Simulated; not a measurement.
# Charge state −1 of O_C in SiC (P6_3mc)

Wanted: the geometry of O_C at charge −1 in SiC (P6_3mc), and the states that it brings. We take a cell of 108 host atoms with 1 C taken out and 1 O put in.

Program: an electronic-structure code. Level of theory: plane-wave PAW DFT, r2SCAN; relaxation and single points of a defect supercell at fixed charge in a uniform background. Results are calculated unless marked as measured.

## Step 1: Starting point

The cell holds 108 atoms: 54 Si, 53 C and 1 O. Cell: a = 9.236 Å, b = 9.236 Å, c = 15.108 Å, α = 90.0°, β = 90.0°, γ = 120.0°. It derives from SiC (space group P6_3mc). Nearest the centre at fractional (0.556, 0.444, 0.542): O59 at 0.00 Å, Si89 at 1.89 Å, Si53 at 1.89 Å, Si101 at 1.89 Å, Si51 at 1.89 Å, C23 at 3.08 Å, C47 at 3.08 Å, C11 at 3.08 Å. The cell carries charge −1.

Known beforehand: the electronic dielectric constant, (7.09, 7.09, 7.35), and the static one, (10.43, 10.43, 10.95), computed on the host (DFPT, PBEsol, on the r2SCAN cell), and a cell off the functional's own equilibrium shifts the ionic part.

The cell's shortest repeat is 9.2 Å.

The run is spin-polarised, with the moment locked to 1 μB.

## Step 2: Relaxation, r2SCAN

Random displacements of about 0.05 Å break the site symmetry at the start, so that the relaxation can reach a distorted minimum if there is one. Forces are taken at one point at (¼, ¼, ¼). The cell holds 1 electron more than the neutral one, with a uniform background that keeps it neutral on the whole. The electron count is odd, so at least one spin is unpaired; this run locks the moment at 1 μB.

The input, qm1_M1.relax/input.yaml:

```yaml
crystal:
  lattice:
    - [3.07866498, 0.0, 0.0]
    - [-1.53933249, 2.66620208, 0.0]
    - [0.0, 0.0, 15.1078644]
  atoms:
    - { symbol: Si, position: [0.33333333, 0.66666667, 0.8329854] }
    - { symbol: Si, position: [0.66666667, 0.33333333, 0.3329854] }
    - { symbol: Si, position: [0.66666667, 0.33333333, 0.66650102] }
    - { symbol: Si, position: [0.33333333, 0.66666667, 0.16650102] }
    - { symbol: Si, position: [0.0, 0.0, 0.49972248] }
    - { symbol: Si, position: [0.0, 0.0, 0.99972248] }
    - { symbol: C, position: [0.0, 0.0, 0.87436694] }
    - { symbol: C, position: [0.0, 0.0, 0.37436694] }
    - { symbol: C, position: [0.33333333, 0.66666667, 0.70799668] }
    - { symbol: C, position: [0.66666667, 0.33333333, 0.20799668] }
    - { symbol: C, position: [0.66666667, 0.33333333, 0.54152848] }
    - { symbol: C, position: [0.33333333, 0.66666667, 0.04152848] }
  supercell: [3, 3, 1]
  defects: [{ substitution: { at: 58, symbol: O } }]
total_charge: -1
basis:
  ecutwfc: 500
  xc_grid: 2
hamiltonian:
  xc: r2scan
  pseudopotentials: { kind: paw, paw: { folder: soft_1 } }
kpoints:
  mp_grid: { grid: [1, 1, 1], shift: [0.25, 0.25, 0.25] }
magnetization:
  spin_polarized: true
  initial_magnetization: 1
  spin_locking: { lock_magnetization: hard }
scf:
  occupations: { method: fixed }
  max_iter: 80
output:
  forces: true
  charged_corrections:
    epsilon: [7.09, 7.09, 7.35]
    static_epsilon: [10.43, 10.43, 10.95]
relax:
  f_tol: 0.02
  max_steps: 80
  random_displacement: { amplitude: 0.05, seed: 8008 }
checkpoint:
  write: "../qm1_M1.relax.run"
  compress: false
  write_wavefunctions: true
  write_every: 100000
```

Launch:

```sh
$ dft run input.yaml --threads 4 --pin off --max-ram 15073MiB --backend cpu --events-out ev --progress --plain --runs-dir out
```

Numbers of over 12 decimals in the logs are rounded to 6 here.

What it wrote:

```text
[... repeated set-up lines and file paths are left out, and long positions are rounded to six places ...]
Warning: This run holds its total moment fixed (magnetization.spin_locking.lock_magnetization: hard) and mixes its density by anderson or broyden (scf.mixing.algorithm, typed or taken by auto). [...]
Engine: dft, x86_64-unknown-linux-gnu
Pseudopotentials: kind: paw
Pseudopotential: Si, paw, valence charge 4, recommended cutoff 500 eV (meta_gga), soft_1/Si.paw
Pseudopotential: C, paw, valence charge 4, recommended cutoff 500 eV (meta_gga), soft_1/C.paw
Pseudopotential: O, paw, valence charge 6, recommended cutoff 500 eV (meta_gga), soft_1/O.paw
Functional definition: r2SCAN
  parameter k0 = 0.174
  parameter k1 = 0.065
  parameter a1 = 4.9479
  exchange = r2scan_x(k0 = k0, k1 = k1, a1 = a1)
  correlation = r2scan_c
Crystal: 108 atoms, lattice volume = 1116.095 Å³
Basis set: ecut = 500 eV, 28399 PW (Γ), exchange–correlation on 144×144×240 points (8 copies of the dense FFT grid, shifted against one another)
Bands: 326, of which v1, the nominal top of the filled ones, is band 218 counted from 1 (217 counted from 0)
Symmetry: 1 space group operations
k-points: 1
Non-local potential: Si, projectors of the file, l = 0: 2, l = 1: 2, l = 2: 1
Non-local potential: C, projectors of the file, l = 0: 2, l = 1: 2, l = 2: 1
Non-local potential: O, projectors of the file, l = 0: 2, l = 1: 2, l = 2: 1
PAW form: soft (Blöchl's): semilocal exchange-correlation on the pseudo side does not see the compensation charge
PAW frozen core: Si, regenerated for the run's functional (the file was generated under x = pbe(κ = 0.804, μ = 0.219515), c = pbe(β = 0.066725))
PAW frozen core: C, regenerated for the run's functional (the file was generated under x = pbe(κ = 0.804, μ = 0.219515), c = pbe(β = 0.066725))
PAW frozen core: O, regenerated for the run's functional (the file was generated under x = pbe(κ = 0.804, μ = 0.219515), c = pbe(β = 0.066725))
PAW one-centre angular grid: Si, 302 points (default); XC on 160 Gauss nodes
PAW one-centre angular grid: C, 302 points (default); XC on 219 of its mesh's 2255 points in the sphere
PAW one-centre angular grid: O, 302 points (default); XC on 160 Gauss nodes
Initial density: superposition of atomic densities (chi_scale 0.1, normalization cell, long waves kept (reshape's long-wave potential 0.70 eV rms))
Starting moments: Σ|m| = 1 μB on 108 of 108 sites
Initial wavefunctions: pseudopotential atomic-orbital guess
Functional: x = r2scan, c = r2scan; τ floored in thin density (d = 2e-4 eV/Å³)
SCF iter   1: F=—  HF=-48518.726750 eV  |F-HF|=—  |Δ(HF+E_count)|=         —  Δρ=7.35e-2 (↑7.31e-2 ↓7.35e-2)  dr2=3.47e2  dr2_τ=7.55e0  dr2_m=6.99e-3  M=1.000 μB ∫|m|=1.004 μB  β_m=1.20  ethr=3.10e-3  ⟨swp⟩=5.0  Hψ=2218  notcnv=0  defer=210
preconditioner: auto → Resta (q_TF=auto, 2.332 Å⁻¹)  ε∞=3.9  [insulator: Δε(μ)=0.085 eV  Ē_g=13.726 eV  n_scr=244 (ndim 8)  ℏωp=23.2 eV  f_vac=0.000  ε∞_Penn≈3.9]
spin=Collinear: Resta preconditioning applied to the charge; magnetization (m = ρ↑ − ρ↓) channel mixes plain (no charge-response kernel on spin).
SCF iter   2: F=—  HF=-48453.429597 eV  |F-HF|=—  |Δ(HF+E_count)|=    6.53e1  Δρ=4.18e-2 (↑4.17e-2 ↓4.18e-2)  dr2=1.03e2  dr2_τ=4.40e-1  dr2_m=3.27e-3  M=1.000 μB ∫|m|=1.119 μB  β_m=1.20  ethr=3.10e-3  ⟨swp⟩=3.0  Hψ=1322  notcnv=0  defer=210  κ⁻¹=1.0e0(r=1)
SCF iter   3: F=—  HF=-48433.434668 eV  |F-HF|=—  |Δ(HF+E_count)|=    2.00e1  Δρ=1.78e-2 (↑1.78e-2 ↓1.77e-2)  dr2=1.23e1  dr2_τ=5.31e-2  dr2_m=2.73e-3  M=1.000 μB ∫|m|=1.210 μB  β_m=1.20  ethr=3.10e-3  ⟨swp⟩=4.0  Hψ=1121  notcnv=0  defer=210  κ⁻¹=7.7e-2(r=2)
SCF iter   4: F=—  HF=-48433.677767 eV  |F-HF|=—  |Δ(HF+E_count)|=   2.43e-1  Δρ=1.06e-2 (↑1.06e-2 ↓1.05e-2)  dr2=3.05e0  dr2_τ=1.52e-2  dr2_m=1.12e-3  M=1.000 μB ∫|m|=1.156 μB  β_m=1.20  ethr=2.83e-3  ⟨swp⟩=3.0  Hψ=1110  notcnv=0  defer=211  κ⁻¹=8.6e-3(r=3)
SCF iter   5: F=—  HF=-48434.063510 eV  |F-HF|=—  |Δ(HF+E_count)|=   3.86e-1  Δρ=4.86e-3 (↑4.83e-3 ↓4.86e-3)  dr2=7.23e-1  dr2_τ=3.85e-3  dr2_m=4.03e-4  M=1.000 μB ∫|m|=1.155 μB  β_m=1.20  ethr=7.02e-4  ⟨swp⟩=2.5  Hψ=883  notcnv=0  defer=213  κ⁻¹=1.1e-3(r=4)
SCF iter   6: F=—  HF=-48434.161309 eV  |F-HF|=—  |Δ(HF+E_count)|=   9.78e-2  Δρ=1.11e-3 (↑1.11e-3 ↓1.03e-3)  dr2=1.11e-1  dr2_τ=3.65e-4  dr2_m=1.37e-3  M=1.000 μB ∫|m|=1.170 μB  β_m=1.20  ethr=1.66e-4  ⟨swp⟩=3.5  Hψ=778  notcnv=0  defer=213  κ⁻¹=2.2e-4(r=5)
SCF iter   7: F=—  HF=-48434.164338 eV  |F-HF|=—  |Δ(HF+E_count)|=   3.03e-3  Δρ=6.35e-4 (↑6.35e-4 ↓6.34e-4)  dr2=1.73e-2  dr2_τ=1.02e-4  dr2_m=3.92e-5  M=1.000 μB ∫|m|=1.150 μB  β_m=1.20  ethr=2.56e-5  ⟨swp⟩=3.5  Hψ=780  notcnv=0  defer=213  κ⁻¹=4.9e-5(r=6)
SCF iter   8: F=—  HF=-48434.167051 eV  |F-HF|=—  |Δ(HF+E_count)|=   2.71e-3  Δρ=3.27e-4 (↑3.27e-4 ↓3.25e-4)  dr2=5.76e-3  dr2_τ=1.88e-5  dr2_m=5.70e-5  M=1.000 μB ∫|m|=1.146 μB  β_m=1.20  ethr=3.98e-6  ⟨swp⟩=3.0  Hψ=1110  notcnv=0  defer=213  κ⁻¹=5.2e-6(r=7)
SCF iter   9: F=—  HF=-48434.166986 eV  |F-HF|=—  |Δ(HF+E_count)|=   6.51e-5  Δρ=2.39e-4 (↑2.39e-4 ↓2.39e-4)  dr2=1.71e-3  dr2_τ=9.98e-6  dr2_m=3.08e-6  M=1.000 μB ∫|m|=1.147 μB  β_m=1.20  ethr=1.32e-6  ⟨swp⟩=2.5  Hψ=683  notcnv=0  defer=213  κ⁻¹=2.5e-6(r=8)
SCF iter  10: F=—  HF=-48434.167606 eV  |F-HF|=—  |Δ(HF+E_count)|=   6.20e-4  Δρ=4.01e-5 (↑4.01e-5 ↓3.91e-5)  dr2=1.04e-4  dr2_τ=4.31e-7  dr2_m=2.78e-6  M=1.000 μB ∫|m|=1.148 μB  β_m=1.20  ethr=3.94e-7  ⟨swp⟩=3.0  Hψ=819  notcnv=0  defer=213  κ⁻¹=4.9e-7(r=8)
SCF iter  11: F=—  HF=-48434.167619 eV  |F-HF|=—  |Δ(HF+E_count)|=   1.30e-5  Δρ=2.29e-5 (↑2.29e-5 ↓2.24e-5)  dr2=2.02e-5  dr2_τ=7.89e-8  dr2_m=1.31e-7  M=1.000 μB ∫|m|=1.147 μB  β_m=1.20  ethr=2.39e-8  ⟨swp⟩=2.0  Hψ=824  notcnv=0  defer=213  κ⁻¹=1.3e-6(r=8)
SCF iter  12: F=—  HF=-48434.167619 eV  |F-HF|=—  |Δ(HF+E_count)|=   4.94e-7  Δρ=9.64e-6 (↑9.64e-6 ↓9.06e-6)  dr2=2.92e-6  dr2_τ=1.77e-8  dr2_m=6.82e-8  M=1.000 μB ∫|m|=1.147 μB  β_m=1.20  ethr=2.30e-9  ⟨swp⟩=5.0  Hψ=1821  notcnv=0  κ⁻¹=1.6e-6(r=8)
SCF iter  13: F=-48434.167619 eV  HF=-48434.167619 eV  |F-HF|=1.30e-7  |Δ(HF+E_count)|=   4.97e-7  Δρ=4.69e-6 (↑4.69e-6 ↓4.57e-6)  dr2=7.57e-7  dr2_τ=4.45e-9  dr2_m=4.30e-9  M=1.000 μB ∫|m|=1.147 μB  ethr=6.72e-10  ⟨swp⟩=3.5  Hψ=1477  notcnv=0
SCF 1 converged in 13 iterations: F = -48434.167619 eV  dr2 = 7.57e-7
  greatest PAW one-centre occupation: 0.892 electrons in one spin orbital (limit 2), on the O atom at site 58 (counted from 0), in its partial waves of l = 0
[...]
SCF iter   4: F=—  HF=-48437.900961 eV  |F-HF|=—  |Δ(HF+E_count)|=   1.94e-5  Δρ=2.62e-5 (↑2.61e-5 ↓2.62e-5)  dr2=2.29e-5  dr2_τ=1.02e-7  dr2_m=6.76e-9  M=1.000 μB ∫|m|=1.142 μB  β_m=1.20  ethr=4.52e-8  ⟨swp⟩=2.0  Hψ=883  notcnv=0  defer=204  κ⁻¹=8.0e-3(r=3)
SCF iter   5: F=—  HF=-48437.900505 eV  |F-HF|=—  |Δ(HF+E_count)|=   4.56e-4  Δρ=9.93e-6 (↑9.92e-6 ↓9.93e-6)  dr2=2.93e-6  dr2_τ=1.39e-8  dr2_m=2.91e-9  M=1.000 μB ∫|m|=1.142 μB  β_m=1.20  ethr=5.27e-9  ⟨swp⟩=2.0  Hψ=883  notcnv=0  defer=204  κ⁻¹=4.0e-4(r=4)
SCF iter   6: F=—  HF=-48437.900506 eV  |F-HF|=—  |Δ(HF+E_count)|=   7.37e-7  Δρ=3.96e-6 (↑3.96e-6 ↓3.96e-6)  dr2=3.99e-7  dr2_τ=2.76e-9  dr2_m=2.96e-9  M=1.000 μB ∫|m|=1.142 μB  β_m=1.20  ethr=6.73e-10  ⟨swp⟩=2.0  Hψ=883  notcnv=0  defer=204  κ⁻¹=1.7e-4(r=5)
SCF iter   7: F=—  HF=-48437.900506 eV  |F-HF|=—  |Δ(HF+E_count)|=   2.11e-7  Δρ=1.91e-6 (↑1.91e-6 ↓1.91e-6)  dr2=1.38e-7  dr2_τ=6.27e-10  dr2_m=5.49e-10  M=1.000 μB ∫|m|=1.142 μB  β_m=1.20  ethr=2.30e-11  ⟨swp⟩=4.0  Hψ=1857  notcnv=0  κ⁻¹=1.8e-5(r=6)
SCF iter   8: F=—  HF=-48437.900506 eV  |F-HF|=—  |Δ(HF+E_count)|=   5.59e-8  Δρ=6.22e-7 (↑6.22e-7 ↓5.86e-7)  dr2=2.64e-8  dr2_τ=7.73e-11  dr2_m=6.69e-10  M=1.000 μB ∫|m|=1.142 μB  β_m=1.20  ethr=2.30e-11  ⟨swp⟩=4.0  Hψ=1533  notcnv=0  κ⁻¹=4.0e-6(r=7)
SCF iter   9: F=-48437.900506 eV  HF=-48437.900506 eV  |F-HF|=1.62e-9  |Δ(HF+E_count)|=   3.71e-9  Δρ=4.30e-7 (↑4.30e-7 ↓4.13e-7)  dr2=9.88e-9  dr2_τ=3.46e-11  dr2_m=9.06e-11  M=1.000 μB ∫|m|=1.142 μB  ethr=6.08e-12  ⟨swp⟩=3.0  Hψ=1098  notcnv=0
SCF 9 converged in 9 iterations: F = -48437.900506 eV  dr2 = 9.88e-9
relax step   9: F+E_penalty+E_count = -48437.90050639 eV  Δ(F+E_penalty+E_count) = -4.040e-4 eV  max|allowed force component| = 1.214e-2 eV/Å  Δτ_max = 0.0079 Å  (9 SCF iters, accepted)
NSCF: frozen V_eff on 1 k-points
the band table was solved once a step of the walk had ended and its energy, with any forces and stress, was formed, with the checks that follow a solve (3492 applications of the Hamiltonian). They found nothing against the state; [...]
iter 1 solved again at ethr=2.25e-12 eV; its pass at ethr=3.10e-3 eV (dr2=9.80e-9 eV) is discarded
SCF iter   1: F=—  HF=-48437.900506 eV  |F-HF|=—  |Δ(HF+E_count)|=         —  Δρ=4.30e-7 (↑4.30e-7 ↓4.13e-7)  dr2=9.83e-9  dr2_τ=3.46e-11  dr2_m=9.15e-11  M=1.000 μB ∫|m|=1.142 μB  β_m=1.20  ethr=2.25e-12  ⟨swp⟩=2.0  Hψ=2244  notcnv=0
SCF iter   2: F=-48437.900506 eV  HF=-48437.900506 eV  |F-HF|=1.13e-9  |Δ(HF+E_count)|=   1.35e-9  Δρ=3.09e-7 (↑3.08e-7 ↓3.09e-7)  dr2=3.72e-9  dr2_τ=1.54e-11  dr2_m=4.35e-12  M=1.000 μB ∫|m|=1.142 μB  ethr=2.25e-12  ⟨swp⟩=2.0  Hψ=1095  notcnv=0
SCF 10 converged in 2 iterations: F = -48437.900506 eV  dr2 = 3.72e-9
NSCF: frozen V_eff on 1 k-points
the band table was solved once a step of the walk had ended and its energy, with any forces and stress, was formed, with the checks that follow a solve (2115 applications of the Hamiltonian). They found nothing against the state; [...]
SCF converged after 2 iterations
Stability not checked: this state was not tested for a lower state beside it, because the mixer in use, unlike msr1, does not test its closes by its own steps (another_mixer; see scf.mixing.algorithm and scf.lower_state_search)
Magnetization: 1.0000 μB (218.0000 up, 217.0000 down)
Absolute magnetization: 1.1456 μB (∫|ρ↑−ρ↓|, with the PAW one-centre terms)
Spin contamination: 0.0010 ħ² per cell (⟨S²⟩ above its minimum at these occupations)
Per-site moments (μB) at R_I (Å): [(0.00139886, 0.775541), (0.00141769, 0.774494), (0.00281555, 0.776072), [... 105 left out ...]
Free energy (F): -48437.900506 eV
Harris-Foulkes:  -48437.900506 eV  (|F-HF|=1.13e-9)
Internal energy: -48437.900506 eV  (E = F + TS)
E sigma→0 (E₀):  -48437.900506 eV
Fermi energy:    12.134462 (↑ 12.134462, ↓ 11.635365) eV
--- Per-component energies (eV) ---
  E_band       = 1350.784704
  E_kinetic    = 7311.380232
  E_local      = -5444.095311  (includes V_loc(G=0)·N_el)
  E_nonlocal   = 2409.934171
  E_hartree    = 1865.687875
  E_xc         = -5512.576677
  E_vxc        = -6416.650017  (∫ρ·V_xc dr)
  E_paw        = -33537.793943  (= ΣΔE_a)
  E_vpaw       = -542.094307  (= ΣTr[D̂ρ^β])
  E_aug_tail   = 0.001062  (compensation charges beyond the density's cutoff)
  E_vtau       = 300.933086  (kinetic-family band-sum trace: ∫τ·v_τ [+ j·A + Jᵃ·Aᵃ] dr)
  E_ewald      = -15524.965571
  E_core_change = -5.472344  (= ΣΔE_core)
  E_smearing   = -0.000000  (= −TS)
  E_closure    = -0.000000  (closes the sum)
  E_deformation_potential = -18.060120  (in the stress; not in F)
  Σ components = -48437.900506   (vs F -48437.900506, Δ=0.00e0)
--- Forces (eV/Å), atoms counted from 1 ---
  atom   1  Si     0.00071896    -0.00068040    -0.00107299
  atom   2  Si    -0.00028395    -0.00352215    -0.00162320
  [... 8 atoms left out ...]
  atom  11  C      0.00113809     0.00122729     0.00072735
  [... 11 atoms left out ...]
  atom  23  C      0.00257404     0.00244175    -0.00033033
  [... 23 atoms left out ...]
  atom  47  C      0.01200833    -0.00522588    -0.01092864
  [... 3 atoms left out ...]
  atom  51  Si     0.00224047    -0.00200345    -0.00124701
  [... 1 atom left out ...]
  atom  53  Si     0.00314485    -0.00229124    -0.00363849
  [... 5 atoms left out ...]
  atom  59  O     -0.01211862     0.00426707    -0.00019473
  [... 11 atoms left out ...]
  atom  71  C     -0.00114836    -0.00476779    -0.00401362
  [... 17 atoms left out ...]
  atom  89  Si    -0.00448222     0.00470063     0.00850871
  [... 11 atoms left out ...]
  atom 101  Si     0.00155772    -0.00381595    -0.00500873
  [... 5 atoms left out ...]
  atom 107  C      0.00358075     0.00160506     0.00022353
  [... 1 atom left out ...]
  max |Σ_I F_I| component: 8.10e-2 eV/Å
--- Charged-cell corrections in eV (Makov–Payne, q = -1.000 e, ε = [10.430, 10.430, 10.950]) ---
  F (periodic)     = -48437.900506  (uncorrected; the corrections below are reported, never added to it)
  E_corr1          = +0.166523  (monopole, q²α_M/2ε̄L, of the cell on which ε is isotropic)
  F Makov-Payne    = -48437.733984  (F + E_corr1; no measured alignment; for a localised charge, not one spread in a band: unchecked)
  no potential alignment in this run, which stands beside a crystal: run the host's input off dft write-host-input, and read the two finished runs by dft place-levels (neither reads a slab, a wire or a sheet, whose cell leaves a vacuum)
--- Band table (eV) ---
  k-point 0 ↑: bands = ["-12.4483", "-6.4296", "-6.1667", "-5.9826", [... 318 left out ...] "18.0858", "18.1016", "18.1262", "18.1761"]
  k-point 0 ↓: bands = ["-12.4390", "-6.4137", "-6.1513", "-5.9669", [... 318 left out ...] "18.1041", "18.1184", "18.1473", "18.1948"]
--- Relaxed structure (9 steps of the walk, 8 accepted, 0 SCFs on fresh bases) ---
  F+E_penalty+E_count = -48437.90050639 eV   max|allowed force component| = 1.214e-2 eV/Å
  atoms:
    - { symbol: Si, position: [0.111759, 0.221270, 0.833058] }
    - { symbol: Si, position: [0.221315, 0.111147, 0.333163] }
    [... 8 atoms left out ...]
    - { symbol: C, position: [0.223869, 0.113254, 0.541900] }
    [... 11 atoms left out ...]
    - { symbol: C, position: [0.221167, 0.444501, 0.542529] }
    [... 23 atoms left out ...]
    - { symbol: C, position: [0.552537, 0.105269, 0.542235] }
    [... 3 atoms left out ...]
    - { symbol: Si, position: [0.554169, 0.445965, 0.672196] }
    [... 1 atom left out ...]
    - { symbol: Si, position: [0.323951, 0.332679, 0.499366] }
    [... 5 atoms left out ...]
    - { symbol: O, position: [0.536406, 0.462575, 0.547455] }
    [... 11 atoms left out ...]
    - { symbol: C, position: [0.554530, 0.777796, 0.542571] }
    [... 17 atoms left out ...]
    - { symbol: Si, position: [0.683728, 0.316017, 0.494687] }
    [... 11 atoms left out ...]
    - { symbol: Si, position: [0.666761, 0.675314, 0.499420] }
    [... 5 atoms left out ...]
    - { symbol: C, position: [0.886197, 0.775605, 0.541930] }
    [... 1 atom left out ...]
```

Run time: 4.6 min. Hardware: 4 threads of Intel Xeon Platinum 8488C (Sapphire Rapids), shared host; peak memory 5.4 GiB.

The steps of the relaxation:

```
step  energy less that of the first step (eV)  largest force component (eV/Å)
   1                                   0.0000                          2.5057
   2                                  -2.7473                          1.4314
   3                                  -3.6193                          0.4382
   4                                  -3.6978                          0.2242
   5                                  -3.7174                          0.1876
   6                                  -3.7280                          0.1270
   7                                  -3.7267                          0.1204
   8                                  -3.7325                          0.0319
   9                                  -3.7329                          0.0121
```

Relaxation step 7 was tried and not accepted.

The atoms that moved most (Å, from the sites as typed, ahead of the random displacement, the mean shift of all atoms taken out):

```
 atom      dx      dy      dz  length
  O59  -0.259   0.146   0.086   0.310
 Si89   0.239  -0.137  -0.079   0.287
 Si51  -0.019   0.013   0.083   0.086
 Si53  -0.082  -0.004  -0.009   0.083
Si101  -0.038   0.070  -0.008   0.080
  C47   0.000  -0.045   0.007   0.046
  C95   0.038   0.022   0.010   0.045
 C104  -0.016  -0.008   0.024   0.030
```

The largest force component ends at 0.0121 eV/Å, within the tolerance of 0.02 eV/Å. The energy fell by 3.73 eV, counted from the randomly displaced start.

Neighbours of O59 at the end:

```
 atom  distance (Å)
 Si53         1.861
Si101         1.863
 Si51         1.905
 Si89         2.482
  C71         2.832
  C23         2.833
  C57         2.857
  C56         3.064
 C104         3.064
  C11         3.072
 C107         3.076
  C45         3.085
  C93         3.091
```

(Continued in part 2 of 2.)

[Logs are printed without paths, hosts, clocks, repeated set-up lines and the standing remarks that a program may print on its own settings, such as how far it seeks lower states.]

[Hosts, paths, dates, database ids (printed as entryN), source tags and the programs' standing remarks are cut or masked in the printed files.]

[A defect's name tells the site on which it was built; relaxed atoms can leave that site.]

[For some hosts the program warned that the k-mesh of the response run may be too coarse for force constants and the static dielectric constant; such warnings are not shown here.]
